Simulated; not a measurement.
# Magnetic state of GdSe from several starts

Aim: find out whether GdSe carries moments, and which collinear order costs least.

Method: PBEsol with U = 3.6 eV on Gd f; plane-wave spin-polarised DFT, collinear, default PAW files, self-consistent single point.

In doubt: couplings from runs with rigid moments are approximate, which bears on exchange couplings and what follows from them.

## (1) Starting point

Symmetry: Fm-3m, No. 225, cubic system. Conventional cell: a = 5.771 Å, b = 5.771 Å, c = 5.771 Å, α = 90.00°, β = 90.00°, γ = 90.00°. Nearest to Gd lie 6 Se at 2.89 Å. Nearest to Se lie 6 Gd at 2.89 Å. Farther neighbours and most contacts between anions are not listed.

## (2) Start 1: ferro +

The density is converged from the given moments; the state reached depends on that start.

All moments start parallel, the simplest order.

Contents of input.yaml:

```yaml
crystal:
  lattice:
    - [0.0, 2.8855, 2.8855]
    - [2.8855, 0.0, 2.8855]
    - [2.8855, 2.8855, 0.0]
  atoms:
    - { symbol: Gd, position: [0.0, 0.0, 0.0], spin: 7.0 }
    - { symbol: Se, position: [0.5, 0.5, 0.5] }
magnetization:
  spin_polarized: true
kpoints:
  mp_grid: { grid: [10, 10, 10] }
hamiltonian:
  xc: pbesol
  hubbard: { sites: [{ species: Gd, l: f, u_eff: 3.6 }] }
scf:
  occupations: { method: fermi_dirac, width: 0.02 }
  lower_state_search: "off"
checkpoint:
  write: ground.run
  compress: false
  write_wavefunctions: false
  write_every: 100000
```

Started as:

```sh
dft run input.yaml --threads 2 --pin off --max-ram 5120MiB --backend cpu --events-out ev --progress --plain --runs-dir out
```

Numbers of over 12 decimals in the logs are rounded to 6 here.

Log:

```text
Gd: projections on atomic orbitals take those of the free atom [Kr 4d10] 4f7 5s2 5p6 5d1 6s2, of charge +0.00 (hamiltonian.pseudopotentials.projection_atoms); the dataset's partial waves leave at most 2.5e-4 of an orbital's norm unspanned inside its sphere
Se: projections on atomic orbitals take those of the free atom [Ar] 3d10 4s2 4p4, of charge +0.00 (hamiltonian.pseudopotentials.projection_atoms); the dataset's partial waves leave at most 2.3e-6 of an orbital's norm unspanned inside its sphere
Engine: dft, aarch64-unknown-linux-gnu
Pseudopotentials: kind: paw
Pseudopotential: Gd, paw, valence charge 18, recommended cutoff 420 eV (normal), Gd.paw
Pseudopotential: Se, paw, valence charge 16, recommended cutoff 420 eV (normal), Se.paw
Functional definition: PBEsol
  exchange = pbesol_x
  correlation = pbesol_c
Crystal: 2 atoms, lattice volume = 48.050 Å³
Basis set: ecut = 420 eV, 941 PW (Γ)
Bands: 25, of which v1, the nominal top of the filled ones, is band 17 counted from 1 (16 counted from 0)
Symmetry: 48 space group operations
Space group: Fm-3m (ITA 225), of the structure as read, at distance tolerance 3.6e-5 Å
Magnetic group: BNS 225.116 (UNI 1618), of the structure as read, at distance tolerance 3.6e-5 Å
k-points: 47 of 1000
Non-local potential: Gd, projectors of the file, l = 0: 3, l = 1: 2, l = 2: 2, l = 3: 3
Non-local potential: Se, projectors of the file, l = 0: 2, l = 1: 2, l = 2: 3, l = 3: 1
PAW form: soft (Blöchl's): semilocal exchange-correlation on the pseudo side does not see the compensation charge
PAW frozen core: Gd, regenerated for the run's functional, and the local potential with it (the file was generated under x = pbe(κ = 0.804, μ = 0.219515), c = pbe(β = 0.066725))
PAW frozen core: Se, regenerated for the run's functional, and the local potential with it (the file was generated under x = pbe(κ = 0.804, μ = 0.219515), c = pbe(β = 0.066725))
PAW one-centre angular grid: Gd, 590 points (default); XC on 64 Gauss nodes
PAW one-centre angular grid: Se, 590 points (default); XC on 64 Gauss nodes
Initial density: superposition of atomic densities (chi_scale 0.1, normalization cell, long waves kept (reshape's long-wave potential 0.00 eV rms))
Starting moments: Σ|m| = 7 μB on 1 of 2 sites
Initial wavefunctions: pseudopotential atomic-orbital guess
Functional: x = pbesol(κ = 0.804, μ = 0.123457), c = pbesol(β = 0.046)
SCF iter   1: F=—  HF=-14654.740226 eV  |F-HF|=—  |Δ(HF+E_count)|=         —  Δρ=2.19e-1 (↑2.19e-1 ↓1.27e-1)  dr2=1.34e1  dr2_m=1.21e1  M=6.173 μB ∫|m|=6.399 μB  β_m=1.00  ethr=3.10e-3  ⟨swp⟩=5.8  Hψ=9130  notcnv=0
preconditioner: auto → Kerker (q_TF=auto, 2.575 Å⁻¹)  [metal: Δε(μ)=0.000 eV  Ē_g=12.461 eV  σ=0.020 eV  W_gap=0.00  n_scr=14 (ndim 8)  ℏωp=25.1 eV  f_vac=0.000  D(μ)=32.23/eV (n_scr^D=1066)]
spin=Collinear: Kerker preconditioning applied to the charge; magnetization (m = ρ↑ − ρ↓) channel mixes plain (no charge-response kernel on spin).
SCF iter   2: F=—  HF=-14653.606479 eV  |F-HF|=—  |Δ(HF+E_count)|=    1.13e0  Δρ=1.21e-1 (↑7.02e-2 ↓1.21e-1)  dr2=1.68e0  dr2_m=3.75e0  M=7.077 μB ∫|m|=7.208 μB  β_m=1.00  ethr=3.10e-3  ⟨swp⟩=3.8  Hψ=5742  notcnv=0  defer=80
SCF iter   3: F=—  HF=-14652.157256 eV  |F-HF|=—  |Δ(HF+E_count)|=    1.45e0  Δρ=2.05e-2 (↑1.83e-2 ↓2.05e-2)  dr2=7.82e-1  dr2_m=4.48e-3  M=6.966 μB ∫|m|=7.091 μB  β_m=0.30  ethr=3.10e-3  ⟨swp⟩=3.0  Hψ=5294  notcnv=0  defer=63
SCF iter   4: F=—  HF=-14654.270919 eV  |F-HF|=—  |Δ(HF+E_count)|=    2.11e0  Δρ=1.55e-2 (↑1.55e-2 ↓1.49e-2)  dr2=3.73e-1  dr2_m=7.29e-3  M=6.755 μB ∫|m|=6.873 μB  β_m=0.30  ethr=2.30e-3  ⟨swp⟩=3.1  Hψ=4930  notcnv=0  defer=67
SCF iter   5: F=—  HF=-14654.990564 eV  |F-HF|=—  |Δ(HF+E_count)|=   7.20e-1  Δρ=2.17e-2 (↑8.20e-3 ↓2.17e-2)  dr2=9.98e-2  dr2_m=8.90e-2  M=7.089 μB ∫|m|=7.175 μB  β_m=1.00  ethr=1.10e-3  ⟨swp⟩=3.7  Hψ=4948  notcnv=0  defer=55
SCF iter   6: F=—  HF=-14655.273826 eV  |F-HF|=—  |Δ(HF+E_count)|=   2.83e-1  Δρ=7.14e-3 (↑6.02e-3 ↓7.14e-3)  dr2=8.49e-2  dr2_m=2.61e-4  M=7.124 μB ∫|m|=7.203 μB  β_m=1.00  ethr=2.94e-4  ⟨swp⟩=2.6  Hψ=4163  notcnv=0  defer=63
SCF iter   7: F=—  HF=-14655.514843 eV  |F-HF|=—  |Δ(HF+E_count)|=   2.41e-1  Δρ=4.02e-3 (↑4.02e-3 ↓3.92e-3)  dr2=3.14e-2  dr2_m=1.94e-5  M=7.125 μB ∫|m|=7.204 μB  β_m=0.30  ethr=2.50e-4  ⟨swp⟩=2.1  Hψ=3904  notcnv=0  defer=63
Mixer restart at iter 7: flushing history
spin-set hold released at iteration 7 (site moments contracting): the magnetisation degrees of freedom join the quasi-Newton model from the next iteration; the mixer history was flushed
SCF iter   8: F=—  HF=-14655.643991 eV  |F-HF|=—  |Δ(HF+E_count)|=   1.29e-1  Δρ=2.13e-3 (↑2.13e-3 ↓1.98e-3)  dr2=9.62e-3  dr2_m=3.51e-5  M=7.119 μB ∫|m|=7.197 μB  β_m=0.65  ethr=9.22e-5  ⟨swp⟩=2.5  Hψ=4476  notcnv=0  defer=61
SCF iter   9: F=—  HF=-14655.784889 eV  |F-HF|=—  |Δ(HF+E_count)|=   1.41e-1  Δρ=2.88e-3 (↑2.88e-3 ↓1.80e-3)  dr2=9.84e-3  dr2_m=2.32e-4  M=7.134 μB ∫|m|=7.206 μB  β_m=0.53  ethr=2.83e-5  ⟨swp⟩=3.4  Hψ=4941  notcnv=0  defer=64
SCF iter  10: F=—  HF=-14655.777723 eV  |F-HF|=—  |Δ(HF+E_count)|=   7.17e-3  Δρ=4.55e-4 (↑4.55e-4 ↓4.06e-4)  dr2=3.61e-4  dr2_m=3.19e-5  M=7.123 μB ∫|m|=7.197 μB  β_m=0.76  ethr=2.83e-5  ⟨swp⟩=3.1  Hψ=4689  notcnv=0  defer=64
SCF iter  11: F=—  HF=-14655.777632 eV  |F-HF|=—  |Δ(HF+E_count)|=   9.11e-5  Δρ=1.89e-4 (↑1.61e-4 ↓1.89e-4)  dr2=5.62e-5  dr2_m=5.30e-6  M=7.123 μB ∫|m|=7.196 μB  β_m=0.88  ethr=1.06e-6  ⟨swp⟩=2.1  Hψ=4263  notcnv=0  defer=65
SCF iter  12: F=—  HF=-14655.777638 eV  |F-HF|=—  |Δ(HF+E_count)|=   5.66e-6  Δρ=7.06e-5 (↑4.16e-5 ↓7.06e-5)  dr2=4.48e-6  dr2_m=2.43e-7  M=7.122 μB ∫|m|=7.196 μB  β_m=0.94  ethr=1.65e-7  ⟨swp⟩=2.0  Hψ=3897  notcnv=0  defer=64
SCF iter  13: F=—  HF=-14655.777637 eV  |F-HF|=—  |Δ(HF+E_count)|=   4.19e-7  Δρ=8.49e-6 (↑7.87e-6 ↓8.49e-6)  dr2=1.41e-7  dr2_m=2.18e-9  M=7.122 μB ∫|m|=7.195 μB  β_m=0.97  ethr=1.32e-8  ⟨swp⟩=2.3  Hψ=3375  notcnv=0  defer=64
SCF iter  14: F=-14655.777638 eV  HF=-14655.777638 eV  |F-HF|=6.34e-9  |Δ(HF+E_count)|=   1.10e-7  Δρ=5.59e-6 (↑3.71e-6 ↓5.59e-6)  dr2=4.72e-8  dr2_m=1.18e-9  M=7.122 μB ∫|m|=7.195 μB  ethr=2.94e-10  ⟨swp⟩=6.6  Hψ=8252  notcnv=0
SCF 1 converged in 14 iterations: F = -14655.777638 eV  dr2 = 4.72e-8
  greatest PAW one-centre occupation: 1.000 electrons in one spin orbital (limit 2), on the Se atom at site 1 (counted from 0), in its partial waves of l = 2
SCF converged after 14 iterations
Magnetization: 7.1217 μB (20.5609 up, 13.4391 down)
Absolute magnetization: 7.1927 μB (∫|ρ↑−ρ↓|, with the PAW one-centre terms)
Spin contamination: 0.0105 ħ² per cell (⟨S²⟩ above its minimum at these occupations)
Per-site moments (μB) at R_I (Å): [(7.014213, 1.19026875), (-0.033840, 1.19026875)]
Free energy (F): -14655.777638 eV
Harris-Foulkes:  -14655.777638 eV  (|F-HF|=6.34e-9)
Internal energy: -14655.776151 eV  (E = F + TS)
E sigma→0 (E₀):  -14655.776895 eV
Entropy (-TS):   -0.001486 eV (-0.743 meV/atom)
Fermi energy:    14.365921 eV
--- Per-component energies (eV) ---
  E_band       = -336.932101
  E_kinetic    = 526.323484
  E_local      = -4150.015882  (includes V_loc(G=0)·N_el)
  E_nonlocal   = -303.284177
  E_hartree    = 1921.174699
  E_xc         = -337.628441
  E_vxc        = -354.063848  (∫ρ·V_xc dr)
  E_hubbard    = 0.125777  (on-site DFT+U / exact-exchange correction)
  E_vhub       = -12.460364  (the Hubbard potential's part of the band-sum identity)
  E_paw        = -8213.440294  (= ΣΔE_a)
  E_vpaw       = 114.209189  (= ΣTr[D̂ρ^β])
  E_aug_tail   = -0.000610  (compensation charges beyond the density's cutoff)
  E_ewald      = -4100.700330
  E_core_change = 1.669621  (= ΣΔE_core)
  E_smearing   = -0.001486  (= −TS)
  E_closure    = 0.000000  (closes the sum)
  Σ components = -14655.777638   (vs F -14655.777638, Δ=0.00e0)
Occupation matrices written to <dir>
```

Elapsed: 12 s, on 2 threads of Arm Neoverse N1, shared host; peak memory 0.4 GiB.

In the SCF lines HF is the Harris–Foulkes energy and dr2 the Hartree energy of the density residual, in eV; the loop may stop once dr2 is under the threshold and the program's other checks hold. Hψ counts applications of the Hamiltonian.

Site moment by atom:

| atom | site moment (μB) |
| --- | --- |
| Gd1 | 7.01 |
| Se2 | -0.03 |

The run ends ferromagnetic, with moments up to 7.01 μB.

## (3) Start 2: antiferro q=(0,1/2,1/2) +−

Wavevectors q are in fractions of the reciprocal vectors of the first cell as typed.

Now an order with opposed moments, at the same cutoff and smearing.

This order needs a doubled cell of 4 atoms.

input.yaml, the sections that differ from step 2:

```yaml
crystal:
  lattice:
    - [0.0, 2.8855, 2.8855]
    - [5.771, 0.0, 5.771]
    - [5.771, 2.8855, 2.8855]
  atoms:
    - { symbol: Gd, position: [0.0, 0.0, 0.0], spin: 7.0 }
    - { symbol: Gd, position: [0.0, 0.5, 0.0], spin: -7.0 }
    - { symbol: Se, position: [0.5, 0.0, 0.5] }
    - { symbol: Se, position: [0.5, 0.5, 0.5] }
kpoints:
  mp_grid: { grid: [10, 5, 10] }
# magnetization, hamiltonian, scf, checkpoint: as in step 2
```

Log:

```text
basis.fft_grid_basis auto: the FFT boxes are laid along the combinations [[1, 0, 0], [0, 1, -1], [-1, 0, 1]] of the cell's own vectors, 4.081, 4.081 and 5.771 Å long. The dense box has 30×30×40 points. Along the cell's own vectors, as sized, it would have 30×60×48, 2.40 times as many. basis.fft_grid_basis: typed keeps the cell's own vectors: state it where this run's energies or levels are differenced outside the engine with another run's, or held beside a run that keeps those vectors.
[...]
Crystal: 4 atoms, lattice volume = 96.100 Å³
Basis set: ecut = 420 eV, 1875 PW (Γ), FFT grids on a1, a2−a3, −a1+a3
Bands: 50, of which v1, the nominal top of the filled ones, is band 34 counted from 1 (33 counted from 0)
Symmetry: 16 space group operations
[...]
k-points: 63 of 500
[...]
Starting moments: Σ|m| = 14 μB on 2 of 4 sites
Starting magnetic order: antiferromagnet; a translation exchanges its spin sublattices: spin-degenerate at every k-point
[...]
SCF iter   1: F=—  HF=-29309.740024 eV  |F-HF|=—  |Δ(HF+E_count)|=         —  Δρ=1.82e-1 (↑1.82e-1 ↓1.82e-1)  dr2=2.49e1  dr2_m=2.53e1  M=0.000 μB ∫|m|=12.843 μB  β_m=1.00  ethr=3.10e-3  ⟨swp⟩=5.0  Hψ=10213  notcnv=0  defer=36
[...]
SCF iter  14: F=-29311.567067 eV  HF=-29311.567067 eV  |F-HF|=2.59e-8  |Δ(HF+E_count)|=   9.33e-8  Δρ=4.67e-6 (↑4.67e-6 ↓4.67e-6)  dr2=9.15e-8  dr2_m=1.91e-9  M=0.000 μB ∫|m|=14.359 μB  ethr=1.47e-10  ⟨swp⟩=10.8  Hψ=13197  notcnv=0
SCF 1 converged in 14 iterations: F = -29311.567067 eV  dr2 = 9.15e-8
[...]
SCF converged after 14 iterations
Magnetization: 0.0000 μB (34.0000 up, 34.0000 down)
Absolute magnetization: 14.3581 μB (∫|ρ↑−ρ↓|, with the PAW one-centre terms)
[...]
Per-site moments (μB) at R_I (Å): [(7.017136, 1.190269), (-7.017136, 1.19026875), (0.011751, 1.19026875), (-0.011751, 1.190269)]
Free energy (F): -29311.567067 eV
[...]
Internal energy: -29311.563069 eV  (E = F + TS)
E sigma→0 (E₀):  -29311.565068 eV
Entropy (-TS):   -0.003998 eV (-1.000 meV/atom)
Fermi energy:    14.358606 eV
[...]
Occupation matrices written to <dir>
```

The job ended after 36 s (2 threads; peak memory 0.73 GiB; 63 s of CPU time).

Site moment by atom:

| atom | site moment (μB) |
| --- | --- |
| Gd1 | 7.02 |
| Gd2 | -7.02 |
| Se3 | 0.01 |
| Se4 | -0.01 |

The run ends antiferromagnetic, with moments up to 7.02 μB, 2.95 meV an atom below the first run in free energy.

## (4) Start 3: antiferro q=(0,0,1/2) +−

The density is converged from the given moments; the state reached depends on that start.

The cell is doubled to 4 atoms to hold this order.

This run holds the same structure in another cell (b 8.161 → 4.081 Å, c 7.068 → 8.161 Å, α 30.0 → 60.0°, β 54.7 → 60.0°).

input.yaml, the sections that differ from step 3:

```yaml
crystal:
  lattice:
    - [0.0, 2.8855, 2.8855]
    - [2.8855, 0.0, 2.8855]
    - [5.771, 5.771, 0.0]
  atoms:
    - { symbol: Gd, position: [0.0, 0.0, 0.0], spin: 7.0 }
    - { symbol: Gd, position: [0.0, 0.0, 0.5], spin: -7.0 }
    - { symbol: Se, position: [0.5, 0.5, 0.25] }
    - { symbol: Se, position: [0.5, 0.5, 0.75] }
kpoints:
  mp_grid: { grid: [10, 10, 5] }
# magnetization, hamiltonian, scf, checkpoint: as in step 3
```

Log:

```text
[...]
Crystal: 4 atoms, lattice volume = 96.100 Å³
Basis set: ecut = 420 eV, 1901 PW (Γ)
Bands: 50, of which v1, the nominal top of the filled ones, is band 34 counted from 1 (33 counted from 0)
Symmetry: 12 space group operations
[...]
k-points: 58 of 500
[...]
Starting moments: Σ|m| = 14 μB on 2 of 4 sites
[...]
Per-site moments (μB) at R_I (Å): [(7.064223, 1.190269), (-7.064223, 1.19026875), (-5.825992649416895e-18, 1.19026875), (-1.5464895017930774e-17, 1.190269)]
Free energy (F): -29311.616851 eV
[...]
Internal energy: -29311.612820 eV  (E = F + TS)
E sigma→0 (E₀):  -29311.614836 eV
Entropy (-TS):   -0.004031 eV (-1.008 meV/atom)
Fermi energy:    14.322191 eV
[...]
Occupation matrices written to <dir>
[key lines of the parts left out:]
SCF converged after 15 iterations
Magnetization: 0.0000 μB (34.0000 up, 34.0000 down)
```

Run time: 39 s. Hardware: 2 threads; peak memory 0.73 GiB; 63 s of CPU time.

Site moment by atom:

| atom | site moment (μB) |
| --- | --- |
| Gd1 | 7.06 |
| Gd2 | -7.06 |
| Se3 | 0.00 |
| Se4 | 0.00 |

The run ends antiferromagnetic, with moments up to 7.06 μB, 15.4 meV an atom below the first run in free energy.

## (5) The states side by side

Lowest of the starts tried; no proof of the ground state. Ranking, by row:

| typed order | final state | order kept | energy over the lowest (meV an atom) | energy (meV a magnetic atom) | largest moment (μB) | net moment (μB a cell) | atoms |
| --- | --- | --- | --- | --- | --- | --- | --- |
| antiferro q=(0,0,1/2) +- | antiferromagnetic | yes | 0 | 0 | 7.064 | 0 | 4 |
| antiferro q=(0,1/2,1/2) +- | antiferromagnetic | yes | 12.45 | 24.89 | 7.017 | 0 | 4 |
| ferro + | ferromagnetic | yes | 15.39 | 30.79 | 7.014 | 7.122 | 2 |

## (6) Check by the couplings

Couplings from a run on the lowest state (rigid moments), the nearest shells, then any above a tenth of the largest J:

| pair | distance (Å) | mean J (meV) | range within the shell (meV) |
| --- | --- | --- | --- |
| Gd–Gd | 4.08 | -0.948 | 0.021 |
| Gd–Gd | 5.77 | -1.81 | 0 |
| Gd–Gd | 7.07 | 0.399 | 0.17 |
| Gd–Gd | 8.16 | 0.0545 | 0.045 |
| Gd–Gd | 9.12 | 0.231 | 0.0097 |
| Gd–Gd | 10.00 | 0.0131 | 0.046 |

With E = −Σ J e·e over ordered pairs, summed pair by pair out to 10.80 Å, the orders cost (meV a magnetic atom):

| typed order | self-consistent | from the couplings |
| --- | --- | --- |
| antiferro q=(0,0,1/2) +- | 0.0 | 0.0 |
| antiferro q=(0,1/2,1/2) +- | 24.9 | 23.0 |
| ferro + | 30.8 | 20.2 |

## (7) What came out

| Property | Result |
| --- | --- |
| lowest state found | antiferromagnetic (typed antiferro q=(0,0,1/2) +−) |
| largest site moment in that state | 7.06 μB |
| net moment a cell in that state | 0 μB |
| next state | antiferromagnetic, 24.9 meV a magnetic atom higher |

Of the runs that finished, the antiferromagnetic state from the start «antiferro q=(0,0,1/2) +−» lies lowest, with moments up to 7.06 μB, 25 meV a magnetic atom below the next, another antiferromagnetic state. The moments on Gd change by no more than 1 % between the orders, so they keep their size. The couplings rank the orders otherwise than the self-consistent runs; why was not tested.

Caveats: Only free energies at a smearing of 0.02 eV are compared; with states at the Fermi level the differences shift at zero width. Only 3 distinct collinear end states were compared; further patterns, canted and longer-period orders are not in the ranking. The cell is a database entry; whether it is the phase that this substance takes at low temperature was not checked, so the results belong to this structure alone. The program's own search for lower states was off in the run that this rests on. The 4f shell is half filled, so it carries no orbital moment to first order.

[Logs and program files are shortened in this print: banners, set-up blocks, solver, clock and traceback lines can be left out without a mark of their own.]

[Logs are printed without paths, hosts, clocks, repeated set-up lines and the standing remarks that a program may print on its own settings, such as how far it seeks lower states.]

[Hosts, paths, dates, database ids (printed as entryN), source tags and the programs' standing remarks are cut or masked in the printed files.]

[Where a cell is said to come from a database of computed structures, the database is the Materials Project.]
